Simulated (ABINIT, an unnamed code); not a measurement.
An input for ABINIT 10.8.3.22 (patched build) (Diamond (Fd-3m, 2 atoms a cell)):

```
acell 3*1.0 Angstrom
rprim 
  -0.000000000000 1.783370000000 1.783370000000
  1.783370000000 -0.000000000000 1.783370000000
  1.783370000000 1.783370000000 0.000000000000
ntypat 1
znucl 6
natom 2
typat 1 1
xred 
  -0.000000000000 0.000000000000 0.000000000000
  0.250000000000 0.250000000000 0.250000000000
pp_dirpath "pseudos"
pseudos "C.upf"
ecut 37
ngkpt 6 6 6
nshiftk 1
shiftk 0 0 0
kptopt 1
chksymbreak 0
istwfk *1
occopt 1
irdwfk 1
optdriver 99
bs_calctype 1
mbpt_sciss 1.226 eV
bs_loband 3
nband 6
bs_exchange_term 1
bs_coulomb_term 11
bs_coupling 1
bs_algorithm 1
bs_freq_mesh 0 11 0.1 eV
zcut 0.15 eV
ecuteps 4
ecutwfn 18.5
inclvkb 2
irdscr 1
indata_prefix "in"
outdata_prefix "out"
tmpdata_prefix "tmp"
```

```sh
abinit run.abi > log
```

Estimate wall time and host memory on 1 MPI rank of Arm Neoverse V1, shared host.

It took 92 s; on shared hardware allow 46 s to 3.1 min. Peak host memory was 0.16 GiB.

The kernel grows as the square of the matrix size, and full diagonalisation as its cube.

[Paths, hosts, dates, memory and timing lines, banners, echoed tables and standing remarks are left out of the program output.]

[Logs are printed without paths, hosts, clocks, repeated set-up lines and the standing remarks that a program may print on its own settings, such as how far it seeks lower states.]

[Runs of the session that timed out or met a known fault of the program may be left out.]

[Hosts, paths, dates, database ids (printed as entryN), source tags and the programs' standing remarks are cut or masked in the printed files.]

[G0W0 gaps are taken among the corrected bands and points alone; a level outside them can change the order at an edge.]

[Where the unnamed code stands beside ABINIT at settings called matched, ABINIT's density can come from a denser mesh and the files from another edition; pairs whose starting gaps differed by over 0.03 eV were left out, so agreement reads better than it is.]
